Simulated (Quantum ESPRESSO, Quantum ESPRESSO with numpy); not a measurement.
# AgBr: band edges, effective masses and transport, part 5 of 5

Aim: where do the bands of AgBr have their extrema, how heavy are electrons and holes, and what Seebeck coefficient follows?

Quantum ESPRESSO 7.5; DFT LDA, scalar-relativistic, plane waves, PseudoDojo norm-conserving pseudopotentials.

So far, gap on the ground-state mesh (eV): step 2 (a first look on a coarse mesh) 0.375; step 3 (relaxing the structure) 0.380. The relaxed cell has a = 5.583 Å (conventional setting).

The database entry behind the starting cell differs from later determinations by our own check (about 0.6 % short of the room-temperature cell), so it need not match the best structure at ambient conditions.

## (7) Effective masses

Central differences along 13 directions give the curvature at each extremum. Two step lengths are used, which the caption names.

File bands.in:

```
&CONTROL
  verbosity = 'high'
  calculation = 'bands'
  prefix      = 'x'
  outdir      = './tmp'
  pseudo_dir  = './pseudo'
/
&SYSTEM
  nbnd = 21
  ibrav       = 0
  nat         = 2
  ntyp        = 2
  ecutwfc     = 86.0
  occupations = 'fixed'
/
&ELECTRONS
  diago_full_acc = .true.
  diago_thr_init = 1.0d-9
  conv_thr         = 1.0d-12
  mixing_beta      = 0.7
  electron_maxstep = 100
/
ATOMIC_SPECIES
 Ag    107.8682  Ag.upf
 Br     79.9040  Br.upf
CELL_PARAMETERS angstrom
     0.000000000    2.791655800    2.791655800
     2.791655800    0.000000000    2.791655800
     2.791655800    2.791655800    0.000000000
ATOMIC_POSITIONS crystal
 Ag     0.000000000   0.000000000   0.000000000
 Br     0.500000000   0.500000000   0.500000000
K_POINTS crystal
 159
   0.000000000  0.000000000  0.000000000 1
   0.000000000  0.003554447  0.003554447 1
   0.003554447  0.000000000  0.003554447 1
   0.003554447  0.003554447  0.000000000 1
   0.002513373  0.002513373  0.005026747 1
  -0.002513373  0.002513373  0.000000000 1
   0.002513373  0.005026747  0.002513373 1
  -0.002513373  0.000000000  0.002513373 1
      [... 151 more points cut here ...]
```

Run with:

```sh
$ OMP_NUM_THREADS=1 mpirun -n 4 pw.x -nk 4 -in bands.in > bands.out
```

The program printed:

```text
[banner, memory and clock lines left out]
Program PWSCF v.7.5

     Atomic positions and unit cell read from directory:
     ./tmp/x.save/

     Message from routine setup:
     using ibrav=0 with symmetry is DISCOURAGED, use correct ibrav instead

     G-vector sticks info

     bravais-lattice index     =            0
     lattice parameter (alat)  =       7.4606  a.u.
     unit-cell volume          =     293.6380 (a.u.)^3
     number of atoms/cell      =            2
     number of atomic types    =            2
     number of electrons       =        26.00
     number of Kohn-Sham states=           21
     kinetic-energy cutoff     =      86.0000  Ry
     charge density cutoff     =     344.0000  Ry
     Exchange-correlation= SLA  PW   NOGX NOGC
                           (   1   4   0   0   0   0   0)

     celldm(1)=   7.460634  celldm(2)=   0.000000  celldm(3)=   0.000000
     celldm(4)=   0.000000  celldm(5)=   0.000000  celldm(6)=   0.000000

     crystal axes: (cart. coord. in units of alat)
               a(1) = (   0.000000   0.707107   0.707107 )
               a(2) = (   0.707107   0.000000   0.707107 )
               a(3) = (   0.707107   0.707107   0.000000 )

     reciprocal axes: (cart. coord. in units 2 pi/alat)
               b(1) = ( -0.707107  0.707107  0.707107 )
               b(2) = (  0.707107 -0.707107  0.707107 )
               b(3) = (  0.707107  0.707107 -0.707107 )

     PseudoPot. # 1 for Ag read from file:
     ./pseudo/Ag.upf
     Pseudo is Norm-conserving + core correction, Zval = 19.0
     Using radial grid of 1484 points,  6 beta functions with:
                l(1) =   0
                l(2) =   0
                l(3) =   1
                l(4) =   1
                l(5) =   2
                l(6) =   2

     PseudoPot. # 2 for Br read from file:
     ./pseudo/Br.upf
     Pseudo is Norm-conserving + core correction, Zval =  7.0
     Using radial grid of 1084 points,  6 beta functions with:
                l(1) =   0
                l(2) =   0
                l(3) =   1
                l(4) =   1
                l(5) =   2
                l(6) =   2

     atomic species   valence    mass     pseudopotential
     Ag               19.00   107.86820     Ag( 1.00)
     Br                7.00    79.90400     Br( 1.00)

     48 Sym. Ops., with inversion, found

   Cartesian axes

     site n.     atom                  positions (alat units)
         1        Ag     tau(   1) = (   0.0000000   0.0000000   0.0000000  )
         2        Br     tau(   2) = (   0.7071068   0.7071068   0.7071068  )

   Crystallographic axes

     site n.     atom                  positions (cryst. coord.)
         1        Ag     tau(   1) = (  0.0000000  0.0000000  0.0000000  )
         2        Br     tau(   2) = (  0.5000000  0.5000000  0.5000000  )

     number of k points=   159
                       cart. coord. in units 2pi/alat
        k(    1) = (   0.0000000   0.0000000   0.0000000), wk =   0.0125786
        k(    2) = (   0.0050267   0.0000000  -0.0000000), wk =   0.0125786
        k(    3) = (   0.0000000   0.0050267  -0.0000000), wk =   0.0125786
        k(    4) = (  -0.0000000   0.0000000   0.0050267), wk =   0.0125786
        k(    5) = (   0.0035544   0.0035544  -0.0000000), wk =   0.0125786
        k(    6) = (   0.0035544  -0.0035544   0.0000000), wk =   0.0125786
        [...]

                       cryst. coord.
        k(    1) = (   0.0000000   0.0000000   0.0000000), wk =   0.0125786
        k(    2) = (   0.0000000   0.0035544   0.0035544), wk =   0.0125786
        k(    3) = (   0.0035544   0.0000000   0.0035544), wk =   0.0125786
        k(    4) = (   0.0035544   0.0035544   0.0000000), wk =   0.0125786
        k(    5) = (   0.0025134   0.0025134   0.0050267), wk =   0.0125786
        k(    6) = (  -0.0025134   0.0025134   0.0000000), wk =   0.0125786
        [...]

     Dense  grid:    31415 G-vectors     FFT dimensions: (  45,  45,  45)

     Dynamical RAM for                 wfc:       1.27 MB

     Dynamical RAM for     wfc (w. buffer):       1.27 MB

     Dynamical RAM for           str. fact:       0.96 MB

     Dynamical RAM for           local pot:       0.00 MB

     Dynamical RAM for          nlocal pot:       2.17 MB

     Dynamical RAM for                qrad:       2.98 MB

     Dynamical RAM for          rho,v,vnew:       3.52 MB

     Dynamical RAM for           G-vectors:       2.04 MB

     Dynamical RAM for          h,s,v(r/c):       0.08 MB

     Dynamical RAM for          <psi|beta>:       0.01 MB

     Dynamical RAM for                 psi:       2.53 MB

     Dynamical RAM for                hpsi:       2.53 MB

     Dynamical RAM for      wfcinit/wfcrot:       2.54 MB

     The potential is recalculated from file :
     ./tmp/x.save/charge-density

     Starting wfcs are   14 randomized atomic wfcs +    7 random wfcs

     Band Structure Calculation
     Davidson diagonalization with overlap

     Computing kpt #:     1  of    40 on this pool

     Computing kpt #:     2  of    40 on this pool

     Computing kpt #:     3  of    40 on this pool

     Computing kpt #:     4  of    40 on this pool

     Computing kpt #:     5  of    40 on this pool

     Computing kpt #:     6  of    40 on this pool

     Computing kpt #:     7  of    40 on this pool

     Computing kpt #:     8  of    40 on this pool

     Computing kpt #:     9  of    40 on this pool

     Computing kpt #:    10  of    40 on this pool

     Computing kpt #:    11  of    40 on this pool

     Computing kpt #:    12  of    40 on this pool

     Computing kpt #:    13  of    40 on this pool

     Computing kpt #:    14  of    40 on this pool

     Computing kpt #:    15  of    40 on this pool

     Computing kpt #:    16  of    40 on this pool

[...]
Computing kpt #:    33  of    40 on this pool

     Computing kpt #:    34  of    40 on this pool

     Computing kpt #:    35  of    40 on this pool

     Computing kpt #:    36  of    40 on this pool

     Computing kpt #:    37  of    40 on this pool

     Computing kpt #:    38  of    40 on this pool

     Computing kpt #:    39  of    40 on this pool

     Computing kpt #:    40  of    40 on this pool

     ethr =  1.00E-09,  avg # of iterations = 20.7

     End of band structure calculation

          k = 0.0000 0.0000 0.0000 (  3839 PWs)   bands (ev):

   -80.9281 -44.5218 -44.5218 -44.5218  -6.3251   6.1413   6.1413   6.1413
     6.1440   6.1440   7.1487   7.1487   7.1487   9.7720  19.2362  19.2362
    19.2362  20.1292  21.2764  21.2764  21.2764

          k = 0.0050 0.0000-0.0000 (  3839 PWs)   bands (ev):

   -80.9281 -44.5218 -44.5218 -44.5218  -6.3250   6.1412   6.1412   6.1413
     6.1426   6.1441   7.1489   7.1489   7.1492   9.7734  19.2330  19.2354
    19.2354  20.1328  21.2676  21.2778  21.2778

          k = 0.0000 0.0050-0.0000 (  3839 PWs)   bands (ev):

   -80.9281 -44.5218 -44.5218 -44.5218  -6.3250   6.1412   6.1412   6.1413
     6.1426   6.1441   7.1489   7.1489   7.1492   9.7734  19.2330  19.2354
    19.2354  20.1328  21.2676  21.2778  21.2778

          k =-0.0000 0.0000 0.0050 (  3839 PWs)   bands (ev):

   -80.9281 -44.5218 -44.5218 -44.5218  -6.3250   6.1412   6.1412   6.1413
     6.1426   6.1441   7.1489   7.1489   7.1492   9.7734  19.2330  19.2354
    19.2354  20.1328  21.2676  21.2778  21.2778

     [... levels at further points cut ...]
          k =-0.3245-0.3826 0.3245 (  3944 PWs)   bands (ev):

   -80.9280 -44.5246 -44.5222 -44.5222  -5.7421   3.3272   4.6015   4.6114
     6.5232   6.5313   6.9143   9.3176   9.3440  12.7502  15.4923  15.8867
    16.5636  21.5740  22.6866  22.7072  24.0788

     XML data file, pseudopotentials, collected wavefunctions
```

Elapsed: 27 s, on 4 MPI ranks of Arm Neoverse V1, shared host; peak memory 0.09 GiB.

Numbers from this step:

- gap: 0.3804 eV
- least direct gap at the extrema: 2.623 eV

Principal masses from central differences at 0.008 and 0.03 1/Å; none where several bands meet, where no mass tensor could be fitted or where the gap at the point is too small for a parabola; 0.04 and 0.08 1/Å away from Γ, extrapolated to zero step, since the plane-wave count jumps with k. Band extrema:

```tsv
band	point	k1	k2	k3	valleys in the zone	degeneracy	E - E_VBM (eV)	direct gap there (eV)	m1 (m_e)	m2 (m_e)	m3 (m_e)	DOS mass of one valley (m_e)	conductivity mass (m_e)	non-parabolicity (1/eV)
conduction	Γ	0	0	0	1	1	0.3804	2.623	0.174	0.174	0.174	0.174	0.174	-
conduction	X	0	-0.5	-0.5	3	1	1.158	3.731	0.288	0.288	0.456	0.336	0.328	-
valence	L	0	0	-0.5	4	2	0	3.26	-	-	-	-	-	-
```

Cartesian directions of the cell. Directional masses, by row:

```tsv
band	point	branch from the edge	offset from the edge (eV)	m along 100 (m_e)	m along 010 (m_e)	m along 001 (m_e)	m along 110 (m_e)	m along 101 (m_e)	m along 011 (m_e)	m along 111 (m_e)
conduction	Γ	1	0	0.174	0.174	0.174	0.174	0.174	0.174	0.174
conduction	X	1	0	0.456	0.288	0.288	0.353	0.353	0.288	0.328
valence	L	1	0	3.66	3.66	3.66	0.849	0.759	0.759	0.505
valence	L	2	0	0.24	0.24	0.24	0.443	0.242	0.242	0.319
```

The band alignment (eV, zero at the valence-band maximum):

```tsv
	energy (eV)
conduction Γ	0.38
conduction X	1.16
valence L	0.00
valence L	0.00
```

The refined gap is 0.380 eV, within a few meV of the value on the ground-state mesh.

## (8) Transport from the interpolated bands

The bands are interpolated by star functions and summed on a fine mesh. With rigid bands and one relaxation time τ, the Seebeck coefficient is free of τ and the conductivities scale with it.

This step: DFT LDA, scalar-relativistic, plane waves, PseudoDojo norm-conserving pseudopotentials (Quantum ESPRESSO with numpy post-processing).

Numbers from this step:

```yaml
hole_density_of_states_mass_at_300_k: 4.19 m_e, all valleys
electron_density_of_states_mass_at_300_k: 0.186 m_e, all valleys; rough where light
gap_used: 0.3804 eV
```

Rigid bands, constant relaxation time; rows that the mesh does not resolve are left out; x, y and z agree. Transport, by row, the first 40 of 47 rows:

```tsv
T (K)	doping (cm^-3, + holes)	mu - E_VBM (eV)	S x (uV/K)	sigma/tau x (1/(Ω m s))	kappa_e/tau x (W/(m K s))	S² sigma/tau x (W/(m K² s))	R_H, B along z (cm³/C)	Lorenz number (1e-8 V²/K²)	conductivity mass (m_e)	minority/majority carriers	mean S with tau ~ 1/DOS (uV/K)
300	-1.00e21	1.452	-20	9.06e19	6.58e14	3.62e10	-0.00617	2.42	0.311	8.90e-26	-7.6
300	-3.00e20	1.135	-18	3.34e19	2.56e14	1.08e10	-0.0207	2.56	0.253	6.10e-20	24.3
300	-1.00e20	0.7824	-26.8	1.29e19	9.38e13	9.27e9	-0.0623	2.42	0.218	1.50e-13	-14.9
300	-3.00e19	0.5686	-53.7	4.43e18	3.05e13	1.28e10	-0.207	2.29	0.191	2.00e-9	-33.6
300	-1.00e19	0.4662	-105	1.54e18	9.75e12	1.70e10	-0.626	2.11	0.183	3.20e-7	-78.3
300	-3.00e18	0.4046	-188.3	4.64e17	2.69e12	1.65e10	-2.09	1.93	0.182	1.10e-5	-151.1
300	-1.00e18	0.367	-276.4	1.54e17	8.68e11	1.18e10	-6.26	1.87	0.183	1.50e-4	-232.9
300	-1.00e17	0.3037	-460.2	1.58e16	1.68e11	3.34e9	-60.8	3.56	0.182	0.017	-422.9
300	1.00e17	0.198	809.5	5.88e15	2.56e11	3.85e9	38.9	14.5	0.488	0.017	-544.1
300	1.00e18	0.1388	689.2	5.52e16	3.34e11	2.62e10	5.16	2.02	0.511	1.80e-4	544.6
300	3.00e18	0.1104	595.4	1.65e17	9.39e11	5.86e10	1.72	1.89	0.511	1.90e-5	530.4
300	1.00e19	0.079	492	5.51e17	3.11e12	1.33e11	0.517	1.88	0.512	1.70e-6	436.7
300	3.00e19	0.0499	398.1	1.65e18	9.34e12	2.61e11	0.172	1.89	0.512	1.90e-7	344.2
300	1.00e20	0.0164	297.2	5.46e18	3.13e13	4.83e11	0.0512	1.91	0.516	1.50e-8	244.6
300	3.00e20	-0.0187	210.1	1.61e19	9.49e13	7.12e11	0.0168	1.96	0.524	1.30e-9	160.7
300	1.00e21	-0.071	127.8	5.19e19	3.14e14	8.47e11	0.0048	2.02	0.543	5.30e-11	92.9
600	-1.00e21	1.446	-39.8	9.01e19	1.30e15	1.43e11	-0.00619	2.41	0.313	4.90e-13	-12.4
600	-3.00e20	1.116	-40.1	3.32e19	5.30e14	5.35e10	-0.0207	2.66	0.255	9.80e-10	22
600	-1.00e20	0.776	-53	1.28e19	1.81e14	3.61e10	-0.0623	2.35	0.219	2.10e-6	-27.1
600	-3.00e19	0.5565	-102	4.32e18	5.58e13	4.50e10	-0.208	2.15	0.196	4.90e-4	-67
600	-1.00e19	0.4432	-168.4	1.52e18	2.29e13	4.32e10	-0.611	2.5	0.187	0.013	-135.8
600	-3.00e18	0.3683	-200.7	5.66e17	2.54e13	2.28e10	-1.56	7.48	-	0.16	-214.8
600	-1.00e18	0.3351	-141.2	3.66e17	3.60e13	7.30e9	-2.11	16.4	-	0.51	-258.3
600	-1.00e17	0.3188	-66.5	3.09e17	4.22e13	1.37e9	-2.14	22.8	-	0.94	-280.7
600	1.00e17	0.3152	-45	3.00e17	4.35e13	6.08e8	-2.1	24.2	-	0.94	-285.7
600	1.00e18	0.2996	66.5	2.74e17	4.77e13	1.21e9	-1.74	29	-	0.52	-307
600	3.00e18	0.2709	300.4	2.86e17	4.69e13	2.58e10	-0.574	27.3	-	0.18	-341.9
600	1.00e19	0.2174	510.2	5.62e17	2.83e13	1.46e11	0.304	8.39	0.513	0.023	-342
600	3.00e19	0.1612	477	1.56e18	2.35e13	3.55e11	0.153	2.51	0.544	0.0027	-49.9
600	1.00e20	0.0975	381.8	5.13e18	5.28e13	7.48e11	0.0478	1.71	0.549	2.40e-4	262.8
600	3.00e20	0.036	289.7	1.53e19	1.52e14	1.28e12	0.0159	1.66	0.553	2.40e-5	246.4
600	1.00e21	-0.0421	191.6	5.01e19	5.07e14	1.84e12	0.00466	1.69	0.563	1.60e-6	166.8
900	-3.00e20	1.09	-63.2	3.28e19	8.11e14	1.31e11	-0.0208	2.75	0.258	3.40e-6	15.5
900	-1.00e20	0.7641	-79.6	1.27e19	2.72e14	8.04e10	-0.0623	2.38	0.222	6.80e-4	-39.9
900	-3.00e19	0.5404	-127.3	4.41e18	1.29e14	7.15e10	-0.194	3.25	-	0.039	-96.2
900	-1.00e19	0.4411	-111	2.28e18	1.77e14	2.81e10	-0.349	8.64	-	0.3	-149.2
900	-3.00e18	0.4033	-53.4	1.81e18	2.23e14	5.15e9	-0.38	13.7	-	0.7	-175
900	-1.00e18	0.3929	-28	1.72e18	2.37e14	1.35e9	-0.375	15.3	-	0.89	-182.6
900	-1.00e17	0.3883	-15.4	1.68e18	2.42e14	4.00e8	-0.37	16	-	0.99	-185.9
900	1.00e17	0.3873	-12.5	1.68e18	2.44e14	2.63e8	-0.369	16.1	-	0.99	-186.7
```

Mean of the diagonal. The Seebeck coefficient by p-type doping:

```tsv
p-type doping (cm^-3)	300 K (μV/K)	600 K (μV/K)	900 K (μV/K)
1.0e17	810	-45	-12.5
1.0e18	689	66.5	0.8
3.0e18	595	300	32.4
1.0e19	492	510	148
3.0e19	398	477	350
1.0e20	297	382	400
3.0e20	210	290	327
1.0e21	128	192	228
```

The density of states has structure finer than the step of the table below, so its rows give means over 0.1 eV, whole bins alone (the curve runs from -1.5 to 1.88 eV). Peaks (eV: height): -1.48: 1.77, -1.42: 1.77, -1.36: 1.77.

Density of states against energy, zero at the valence-band maximum; means over each step:

```tsv
energy (eV)	density of states (states/eV/cell)
-1.4	1.62
-1.3	1.56
-1.2	1.52
-1.1	1.47
-1.0	1.44
-0.9	1.41
-0.8	1.37
-0.7	1.35
-0.6	1.33
-0.5	1.30
-0.4	1.29
-0.3	1.27
-0.2	1.27
-0.1	1.06
0.0	0.196
0.1	0
0.2	0
0.3	0
0.4	0.00300
0.5	0.00780
0.6	0.0114
0.7	0.0157
0.8	0.0182
0.9	0.0219
1.0	0.0262
1.1	0.0278
1.2	0.0648
1.3	0.105
1.4	0.130
1.5	0.155
1.6	0.176
1.7	0.198
1.8	0.221
```

The hot, lightly doped rows show conduction by both carriers. Its onset is set by the gap, which a semilocal level does not get right.

Settings: bands on 20×20×20 points, 1607 star functions (5 a point), sums on 120×120×120; no shift of the gap.

The thermal density-of-states mass of electrons, 0.19 mₑ, agrees with 0.17 mₑ from the curvature and the valley count.

## (9) Outcome

```yaml
gap: 0.380 eV, indirect
valence_band_maximum: L
conduction_band_minimum: Γ
electron_masses_m: 0.174, 0.174, 0.174
hole_valleys: 4
hole_masses_along_100_from_the_top_branch_down_m: 3.66, 0.24
hole_masses_along_111_from_the_top_branch_down_m: 0.505, 0.319
seebeck_coefficient_at_300_k_n_type_1e19_cm_minus3_x_y_z: -105, -105, -105 µV/K
seebeck_coefficient_at_300_k_p_type_1e19_cm_minus3_x_y_z: 492, 492, 492 µV/K
```

What this shows: AgBr has an indirect gap of 0.38 eV at this level, from L to Γ, with conductivity masses of 0.17 mₑ (from the curvature) for electrons and 0.51 mₑ (thermal average) for holes. The conduction valley is nearly isotropic. The valence top is 2-fold degenerate, so holes have several branches whose masses depend on direction. At 1e20 cm⁻³ and 300 K the power factor over τ is larger for holes, by a factor of 52; equal relaxation times are assumed, which favours heavy bands. At low doping and high temperature, carriers excited across this gap cut the Seebeck coefficient and raise the Lorenz number. Semilocal functionals usually give gaps that are too small, and light masses that are too light along with them. Spin–orbit coupling is left out, which can shift and split bands of the heavier elements.

[Launcher and loader lines and one remark on files are left out of these logs.]

[Logs are printed without paths, hosts, clocks, repeated set-up lines and the standing remarks that a program may print on its own settings, such as how far it seeks lower states.]

[Hosts, paths, dates, database ids (printed as entryN), source tags and the programs' standing remarks are cut or masked in the printed files.]
